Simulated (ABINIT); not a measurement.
**KCl (Pm-3m): a self-consistent loop beyond G0W0, cycle by cycle**

Aim: iterate the self-energy on KCl (Pm-3m) and follow the gap from cycle to cycle.

Program: ABINIT 10.8.3. Level of theory: LDA and many-body steps on it, plane waves. Results are calculated unless marked as measured.

## 1. Set-up

It takes space group Pm-3m (No. 221, cubic). The conventional cell has a = 3.839 Å, b = 3.839 Å, c = 3.839 Å, α = 90.00°, β = 90.00°, γ = 90.00°. Nearest to K lie 8 Cl at 3.32 Å. Nearest to Cl lie 8 K at 3.32 Å. Farther neighbours and most contacts between anions are not listed.

The cell and positions are those that the Materials Project relaxed with its own functionals (PBE, PBE+U or r2SCAN), kept fixed. This is not the form that KCl usually takes at ambient conditions.

## 2. Empty states on the mesh, 4×4×4 mesh, 82 bands

This step: ABINIT 10.8.3; DFT, LDA, plane waves, norm-conserving pseudopotentials.

The sums over transitions need many empty states on a uniform mesh; this step solves for them.

run.abi reads:

```
acell 3*1.0 Angstrom
rprim 
  3.839196000000 0.000000000000 0.000000000000
  0.000000000000 3.839196000000 0.000000000000
  0.000000000000 0.000000000000 3.839196000000
ntypat 2
znucl 19 17
natom 2
typat 1 2
xred 
  0.000000000000 0.000000000000 0.000000000000
  0.500000000000 0.500000000000 0.500000000000
pp_dirpath "pseudos"
pseudos "K.upf, Cl.upf"
ecut 32
ngkpt 4 4 4
nshiftk 1
shiftk 0 0 0
kptopt 1
chksymbreak 0
iscf -2
irdden 1
istwfk *1
nband 82
nbdbuf 6
tolwfr 1e-09
nstep 60
prtvol 0
indata_prefix "in"
outdata_prefix "out"
tmpdata_prefix "tmp"
```

Launch:

```
OMP_NUM_THREADS=1 mpirun -n 4 abinit run.abi > log
```

Numbers of over 12 decimals in the logs are rounded to 6 here.

The program printed:

```text
.Version 10.8.3 of ABINIT. v10.8.2 released Aug 2026.

 Symmetries : space group Pm -3 m (#221); Bravais cP (primitive cubic)
[... echo of the input left out ...]
== DATASET  1 ==================================================================
-   mpi_nproc: 4, omp_nthreads: 1 (-1 if OMP is not activated)

--- !DatasetInfo
iteration_state: {dtset: 1, }
dimensions: {natom: 2, nkpt: 10, mband: 82, nsppol: 1, nspinor: 1, nspden: 1, mpw: 3362, }
cutoff_energies: {ecut:  32.0, pawecutdg:  -1.0, }
[...]
1.86330    1.89063    2.01720    2.04940    2.04940    2.04940    2.07834    2.07834
   2.07834    2.13878    2.13878    2.13878    2.14541    2.14541    2.14541    2.18797
   2.18809    2.20236
 prteigrs : prtvol=0 or 1, do not print more k-points.

== END DATASET(S) ==============================================================
================================================================================

 -outvars: echo values of variables after computation  --------
            nband          82
             nkpt          10
          spgroup         221
 [... the other variables as echoed above ...]

 Calculation completed.
```

The job ended after 21 s (4 MPI ranks of Arm Neoverse V1, shared host; peak memory 0.3 GiB; 83 s of CPU time).

This step gave:

```
gap                                                           : 4.364 eV
k of the valence top                                          : 0.5, 0.5, 0
k of the conduction bottom                                    : 0, 0, 0
least direct gap                                              : 4.575 eV
k points computed                                             : 10
lowest point of the top converged band, above the valence top : 57.4914 eV
```

On this mesh the gap is 4.364 eV.

The density comes from a self-consistent run that is not shown.

## 3. Screening, 4×4×4 mesh, 76 bands, screening to 130.6 eV

The RPA dielectric matrix is built and inverted for each q.

This step: RPA screening on LDA, plane waves, norm-conserving pseudopotentials.

Edit run.abi of step 2 so:

```diff
@@ -20,10 +20,11 @@
 chksymbreak 0
-iscf -2
-irdden 1
 istwfk *1
-nband 82
-nbdbuf 6
-tolwfr 1e-09
-nstep 60
-prtvol 0
+occopt 1
+irdwfk 1
+optdriver 3
+nband 76
+ecuteps 4.8
+inclvkb 2
+awtr 1
+symchi 1
 indata_prefix "in"
```

The program printed:

```text
.Version 10.8.3 of ABINIT. v10.8.2 released Aug 2026.

 Symmetries : space group Pm -3 m (#221); Bravais cP (primitive cubic)
[... echo of the input left out ...]
== DATASET  1 ==================================================================
-   mpi_nproc: 4, omp_nthreads: 1 (-1 if OMP is not activated)

--- !DatasetInfo
iteration_state: {dtset: 1, }
dimensions: {natom: 2, nkpt: 10, mband: 76, nsppol: 1, nspinor: 1, nspden: 1, mpw: 3362, }
cutoff_energies: {ecut:  32.0, pawecutdg:  -1.0, }
electrons: {nelect:   1.60000000E+01, charge:   0.00000000E+00, occopt:   1.00000000E+00, tsmear:   1.00000000E-02, }

 SCREENING: Calculation of the susceptibility and dielectric matrices

 Based on a program developped by R.W. Godby, V. Olevano, G. Onida, and L. Reining.
 Incorporated in ABINIT by V. Olevano, G.-M. Rignanese, and M. Torrent.
.Using double precision arithmetic ; gwpc =  8

[... cell and pseudopotentials left out ...]
--------------------------------------------------------------------------------

 ==== K-mesh for the wavefunctions ====
 Number of points in the irreducible wedge :    10
[... list of points left out ...]
 Together with 48 symmetry operations and time-reversal symmetry
 yields    64 points in the full Brillouin Zone.

 ==== Q-mesh for the screening function ====
 Number of points in the irreducible wedge :    10
[... list of points left out ...]
 Together with 48 symmetry operations and time-reversal symmetry
 yields    64 points in the full Brillouin Zone.

 setmesh: FFT mesh size selected  =    25x   25x   25
          total number of points  =        15625

 vcoul_init : cutoff-mode = AUXILIARY_FUNCTION
 q-points for optical limit:   1
     1)      0.000010    0.000020    0.000030

- screening: taking advantage of time-reversal symmetry
- Maximum band index for partially occupied states nbvw = 8
- Remaining bands to be divided among processors   nbcw = 68
- Number of bands treated by each node ~17

 Number of electrons calculated from density =   16.0000; Expected =   16.0000
 average of density, n =  0.041899
 r_s =    1.7861
 omega_plasma =   19.7450 [eV]

 calculating chi0 at frequencies [eV] :
  1    0.000000E+00    0.000000E+00
  2    0.000000E+00    1.974499E+01

--------------------------------------------------------------------------------
  q-point number  1        q = ( 0.000000, 0.000000, 0.000000) [r.l.u.]
--------------------------------------------------------------------------------
[... chi0 elements left out ...]
 For q-point:  0.000010 0.000020 0.000030
  dielectric constant =   2.5332
  dielectric constant without local fields =   2.9833

  Average fulfillment of the sum rule on Im[epsilon] for q-point    1 :     64.90  [%]
[... wings left out ...]
  q-point number  2        q = ( 0.250000, 0.000000, 0.000000) [r.l.u.]
--------------------------------------------------------------------------------
[... chi0 elements left out ...]
  Average fulfillment of the sum rule on Im[epsilon] for q-point    2 :     75.11  [%]

 [... 8 further q-points ...]
```

It took 13 s on 4 MPI ranks; peak memory 0.62 GiB.

This step gave:

```yaml
eps_infinity_with_local_fields_on_this_mesh_along_the_program_s_q_direction: 2.533
the_same_without_local_fields: 2.983
plasma_frequency: 19.75 eV
plane_waves_in_the_screening_matrix: 179
```

Local fields lower ε∞ by 15 %. On a Γ-centred mesh this coarse the value itself is usually too large, while a short band sum pulls it down.

## 4. G0W0

The self-energy is evaluated for the states that the input lists, and the levels follow from it, in one-shot runs by the linearised quasiparticle equation.

This step: G0W0 on LDA, plane waves, norm-conserving pseudopotentials.

Edit run.abi of step 3 so:

```diff
@@ -23,8 +23,17 @@
 irdwfk 1
-optdriver 3
+optdriver 4
 nband 76
+gwcalctyp 0
+ecutsigx 32
+symsigma 1
+nkptgw 2
+kptgw 
+  0.5000000000 0.5000000000 0.0000000000
+  0.0000000000 0.0000000000 0.0000000000
+bdgw 
+  6 10
+  6 11
 ecuteps 4.8
-inclvkb 2
-awtr 1
-symchi 1
+irdscr 1
+ppmodel 1
 indata_prefix "in"
```

The program printed:

```text
.Version 10.8.3 of ABINIT. v10.8.2 released Aug 2026.

 Symmetries : space group Pm -3 m (#221); Bravais cP (primitive cubic)
[... echo of the input left out ...]
== DATASET  1 ==================================================================
-   mpi_nproc: 4, omp_nthreads: 1 (-1 if OMP is not activated)

--- !DatasetInfo
iteration_state: {dtset: 1, }
dimensions: {natom: 2, nkpt: 10, mband: 76, nsppol: 1, nspinor: 1, nspden: 1, mpw: 3362, }
cutoff_energies: {ecut:  32.0, pawecutdg:  -1.0, }
electrons: {nelect:   1.60000000E+01, charge:   0.00000000E+00, occopt:   1.00000000E+00, tsmear:   1.00000000E-02, }

 SIGMA: Calculation of the GW corrections

 Based on a program developped by R.W. Godby, V. Olevano, G. Onida, and L. Reining.
 Incorporated in ABINIT by V. Olevano, G.-M. Rignanese, and M. Torrent.
.Using double precision arithmetic ; gwpc =  8

[... cell and pseudopotentials left out ...]
--------------------------------------------------------------------------------

 ==== K-mesh for the wavefunctions ====
 Number of points in the irreducible wedge :    10
[... list of points left out ...]
 Together with 48 symmetry operations and time-reversal symmetry
 yields    64 points in the full Brillouin Zone.

 ==== Q-mesh for screening function ====
 Number of points in the irreducible wedge :    10
[... list of points left out ...]
 Together with 48 symmetry operations and time-reversal symmetry
 yields    64 points in the full Brillouin Zone.

 vcoul_init : cutoff-mode = AUXILIARY_FUNCTION
 q-points for optical limit:   1
     1)      0.000010    0.000020    0.000030
 setmesh: FFT mesh size selected  =    40x   40x   40
          total number of points  =        64000

 Number of electrons calculated from density =   16.0000; Expected =   16.0000
 average of density, n =  0.041899
 r_s =    1.7861
 omega_plasma =   19.7450 [eV]

 === KS Band Gaps ===
  >>>> For spin  1
   Minimum direct gap =   4.5754 [eV], located at k-point      :   0.0000  0.0000  0.0000
   Fundamental gap    =   4.3641 [eV], Top of valence bands at :   0.5000  0.5000  0.0000
                                       Bottom of conduction at :   0.0000  0.0000  0.0000
 SIGMA fundamental parameters:
 PLASMON POLE MODEL  1
 number of plane-waves for SigmaX                 3287
 number of plane-waves for SigmaC and W            179
 number of plane-waves for wavefunctions          3287
 number of bands                                    76
 number of independent spin polarizations            1
 number of spinorial components                      1
 number of k-points in IBZ                          10
 number of q-points in IBZ                          10
 number of symmetry operations                      48
 number of k-points in BZ                           64
 number of q-points in BZ                           64
 number of frequencies for dSigma/dE                 9
 frequency step for dSigma/dE [eV]                0.25
 number of omega for Sigma on real axis              0
 max omega for Sigma on real axis  [eV]           0.00
 zcut for avoiding poles [eV]                     0.10

 EPSILON^-1 parameters (SCR file):
 dimension of the eps^-1 matrix on file            179
 dimension of the eps^-1 matrix used               179
 number of plane-waves for wavefunctions          3287
 number of bands                                    76
 number of q-points in IBZ                          10
 number of frequencies                               2
 number of real frequencies                          1
 number of imag frequencies                          1

 matrix elements of self-energy operator (all in [eV])

 Perturbative Calculation

--- !SelfEnergy_ee
iteration_state: {dtset: 1, }
kpoint     : [   0.500,    0.500,    0.000, ]
spin       : 1
KS_gap     :    5.807
QP_gap     :    9.155
Delta_QP_KS:    3.348
data: !SigmaeeData |
     Band     E0 <VxcDFT>   SigX SigC(E0)      Z dSigC/dE  Sig(E)    E-E0       E
        6  -0.527 -13.141 -17.932   2.428   0.799  -0.251 -15.029  -1.888  -2.415
        7  -0.527 -13.141 -17.932   2.428   0.799  -0.251 -15.029  -1.888  -2.415
        8   0.708 -14.212 -18.713   2.292   0.801  -0.248 -15.982  -1.769  -1.061
        9   6.515  -8.500  -3.630  -3.041   0.863  -0.158  -6.921   1.579   8.094
       10   7.678  -9.675  -4.394  -3.100   0.859  -0.164  -7.802   1.873   9.551

--- !SelfEnergy_ee
iteration_state: {dtset: 1, }
kpoint     : [   0.000,    0.000,    0.000, ]
spin       : 1
KS_gap     :    4.575
QP_gap     :    7.635
Delta_QP_KS:    3.060
data: !SigmaeeData |
     Band     E0 <VxcDFT>   SigX SigC(E0)      Z dSigC/dE  Sig(E)    E-E0       E
        6   0.497 -14.027 -18.565   2.304   0.801  -0.248 -15.817  -1.790  -1.293
        7   0.497 -14.027 -18.565   2.304   0.801  -0.248 -15.817  -1.790  -1.293
        8   0.497 -14.027 -18.565   2.304   0.801  -0.248 -15.817  -1.790  -1.293
        9   5.072  -8.504  -3.956  -3.071   0.860  -0.162  -7.234   1.270   6.342
       10   6.950  -8.940  -3.847  -3.016   0.863  -0.159  -7.149   1.791   8.741
       11   6.950  -8.940  -3.847  -3.016   0.863  -0.159  -7.149   1.791   8.741

== END DATASET(S) ==============================================================
================================================================================

 -outvars: echo values of variables after computation  --------
           etotal      0.0000000000E+00
            nband          76
             nkpt          10
          spgroup         221
 [... the other variables as echoed above ...]

 Calculation completed.
```

Run time: 7.3 s. Hardware: 4 MPI ranks; peak memory 0.64 GiB.

Numbers from this step:

```yaml
g0w0_gap_on_the_points_computed: 7.403 eV
starting_gap_on_the_mesh: 4.364 eV
k_of_the_valence_top: 0.5, 0.5, 0
k_of_the_conduction_bottom: 0, 0, 0
z_at_the_valence_top: 0.801
z_at_the_conduction_bottom: 0.86
least_direct_g0w0_gap_on_the_computed_points: 7.635 eV
```

The gap on the mesh goes from 4.36 eV to 7.40 eV, a correction of +3.04 eV.

## 5. evGW0, cycle 1

This step: evGW0 on LDA, plane waves, norm-conserving pseudopotentials.

Edit run.abi of step 4 so:

```diff
@@ -25,12 +25,28 @@
 nband 76
-gwcalctyp 0
+gwcalctyp 10
 ecutsigx 32
 symsigma 1
-nkptgw 2
+nkptgw 10
 kptgw 
+  0.0000000000 0.0000000000 0.0000000000
+  0.2500000000 0.0000000000 0.0000000000
+  0.5000000000 0.0000000000 0.0000000000
+  0.2500000000 0.2500000000 0.0000000000
+  0.5000000000 0.2500000000 0.0000000000
   0.5000000000 0.5000000000 0.0000000000
-  0.0000000000 0.0000000000 0.0000000000
+  0.2500000000 0.2500000000 0.2500000000
+  0.5000000000 0.2500000000 0.2500000000
+  0.5000000000 0.5000000000 0.2500000000
+  0.5000000000 0.5000000000 0.5000000000
 bdgw 
-  6 10
-  6 11
+  1 14
+  1 14
+  1 14
+  1 14
+  1 14
+  1 14
+  1 14
+  1 14
+  1 14
+  1 14
 ecuteps 4.8
```

The program printed:

```text
.Version 10.8.3 of ABINIT. v10.8.2 released Aug 2026.

 Symmetries : space group Pm -3 m (#221); Bravais cP (primitive cubic)
[... echo of the input left out ...]
== DATASET  1 ==================================================================
-   mpi_nproc: 4, omp_nthreads: 1 (-1 if OMP is not activated)

--- !DatasetInfo
iteration_state: {dtset: 1, }
dimensions: {natom: 2, nkpt: 10, mband: 76, nsppol: 1, nspinor: 1, nspden: 1, mpw: 3362, }
cutoff_energies: {ecut:  32.0, pawecutdg:  -1.0, }
electrons: {nelect:   1.60000000E+01, charge:   0.00000000E+00, occopt:   1.00000000E+00, tsmear:   1.00000000E-02, }

 SIGMA: Calculation of the GW corrections

 Based on a program developped by R.W. Godby, V. Olevano, G. Onida, and L. Reining.
 Incorporated in ABINIT by V. Olevano, G.-M. Rignanese, and M. Torrent.
.Using double precision arithmetic ; gwpc =  8

[... cell and pseudopotentials left out ...]
--------------------------------------------------------------------------------

 ==== K-mesh for the wavefunctions ====
 Number of points in the irreducible wedge :    10
[... list of points left out ...]
 Together with 48 symmetry operations and time-reversal symmetry
 yields    64 points in the full Brillouin Zone.

 ==== Q-mesh for screening function ====
 Number of points in the irreducible wedge :    10
[... list of points left out ...]
 Together with 48 symmetry operations and time-reversal symmetry
 yields    64 points in the full Brillouin Zone.

 vcoul_init : cutoff-mode = AUXILIARY_FUNCTION
 q-points for optical limit:   1
     1)      0.000010    0.000020    0.000030
 setmesh: FFT mesh size selected  =    40x   40x   40
          total number of points  =        64000

 Number of electrons calculated from density =   16.0000; Expected =   16.0000
[...]
QP_gap     :   10.982
Delta_QP_KS:    3.385
data: !SigmaeeData |
     Band     E_DFT   <VxcDFT>   E(N-1)  <Hhartree>   SigX  SigC[E(N-1)]    Z     dSigC/dE  Sig[E(N)]  DeltaE  E(N)_pert E(N)_diago
[...]
--- !SelfEnergy_ee
iteration_state: {dtset: 1, }
kpoint     : [   0.500,    0.500,    0.500, ]
spin       : 1
KS_gap     :    9.772
QP_gap     :   13.074
Delta_QP_KS:    3.302
data: !SigmaeeData |
     Band     E_DFT   <VxcDFT>   E(N-1)  <Hhartree>   SigX  SigC[E(N-1)]    Z     dSigC/dE  Sig[E(N)]  DeltaE  E(N)_pert E(N)_diago
[...]
13    10.349   -12.622    10.349    22.970    -6.287    -3.426     0.840    -0.190   -10.177     2.444    12.793    13.257
       14    10.349   -12.622    10.349    22.970    -6.287    -3.426     0.840    -0.190   -10.177     2.444    12.793    13.257

 New Fermi energy :        9.274953E-02 Ha ,    2.523843E+00 eV
 New Exchange energy :    -6.771548E+00 Ha ,   -1.842632E+02 eV

 === QP Band Gaps ===
  >>>> For spin  1
   Minimum direct gap =   8.2850 [eV], located at k-point      :   0.0000  0.0000  0.0000
   Fundamental gap    =   8.0487 [eV], Top of valence bands at :   0.5000  0.5000  0.0000
                                       Bottom of conduction at :   0.0000  0.0000  0.0000

 writing QP data on file : out_QPS

 Convergence of QP corrections
 >>>>> For spin  1 <<<<<
.  kptgw no:  1; Maximum DeltaE = (  -3.256  -0.002) for band index:  4
.  kptgw no:  2; Maximum DeltaE = (  -3.260  -0.005) for band index:  3
.  kptgw no:  3; Maximum DeltaE = (  -3.248  -0.013) for band index:  3
[...]
.  kptgw no:  9; Maximum DeltaE = (  -3.277  -0.004) for band index:  3
.  kptgw no: 10; Maximum DeltaE = (  -3.243  -0.003) for band index:  3

== END DATASET(S) ==============================================================
================================================================================

 -outvars: echo values of variables after computation  --------
           etotal      0.0000000000E+00
            nband          76
             nkpt          10
          spgroup         221
 [... the other variables as echoed above ...]

 Calculation completed.
```

Run time: 1.7 min. Hardware: 4 MPI ranks; peak memory 1.2 GiB; 7 min of CPU time.

This step gave:

* quasiparticle gap on the mesh: 8.049 eV
* gap of the density functional on the mesh: 4.364 eV
* k of the valence top: 0.5, 0.5, 0
* k of the conduction bottom: 0, 0, 0
* Z at the valence top: 0.801
* Z at the conduction bottom: 0.86
* least direct quasiparticle gap on the computed points: 8.285 eV

Against G0W0 in ABINIT (4×4×4 mesh, 76 bands, screening to 130.6 eV, Godby-Needs plasmon pole), the gap moves by +0.646 eV. This first cycle still uses the starting levels; it takes the full correction, at all points of the mesh, and its linearised value is 7.403 eV.

## 6. evGW0, cycle 2

The corrected levels of the last cycle go back in.

Edit run.abi of step 5 so:

```diff
@@ -54,2 +54,3 @@
 ppmodel 1
+irdqps 1
 indata_prefix "in"
```

The program printed:

```text
.Version 10.8.3 of ABINIT. v10.8.2 released Aug 2026.

 Symmetries : space group Pm -3 m (#221); Bravais cP (primitive cubic)
[... echo of the input left out ...]
== DATASET  1 ==================================================================
-   mpi_nproc: 4, omp_nthreads: 1 (-1 if OMP is not activated)

--- !DatasetInfo
iteration_state: {dtset: 1, }
dimensions: {natom: 2, nkpt: 10, mband: 76, nsppol: 1, nspinor: 1, nspden: 1, mpw: 3362, }
cutoff_energies: {ecut:  32.0, pawecutdg:  -1.0, }
[...]
.  kptgw no:  3; Maximum DeltaE = (  -5.522  -0.293) for band index:  1
[...]
.  kptgw no:  9; Maximum DeltaE = (  -5.546  -0.432) for band index:  1
.  kptgw no: 10; Maximum DeltaE = (  -5.164  -0.473) for band index:  1

== END DATASET(S) ==============================================================
================================================================================

 -outvars: echo values of variables after computation  --------
           etotal      0.0000000000E+00
            nband          76
             nkpt          10
          spgroup         221
 [... the other variables as echoed above ...]

 Calculation completed.
```

The job ended after 1.7 min (4 MPI ranks; peak memory 1.2 GiB; 6.9 min of CPU time).

This step gave:

* quasiparticle gap on the mesh: 7.848 eV
* gap of the density functional on the mesh: 4.364 eV
* k of the valence top: 0.5, 0.5, 0
* k of the conduction bottom: 0, 0, 0
* least direct quasiparticle gap on the computed points: 8.083 eV

Against the cycle before, the gap moves by −0.201 eV.

(Continued in part 2 of 3.)

[Paths, hosts, dates, memory and timing lines, banners, echoed tables and standing remarks are left out of the program output.]

[Logs are printed without paths, hosts, clocks, repeated set-up lines and the standing remarks that a program may print on its own settings, such as how far it seeks lower states.]

[Runs of the session that timed out or met a known fault of the program may be left out.]

[Hosts, paths, dates, database ids (printed as entryN), source tags and the programs' standing remarks are cut or masked in the printed files.]

[G0W0 gaps are taken among the corrected bands and points alone; a level outside them can change the order at an edge.]

[Where the unnamed code stands beside ABINIT at settings called matched, ABINIT's density can come from a denser mesh and the files from another edition; pairs whose starting gaps differed by over 0.03 eV were left out, so agreement reads better than it is.]
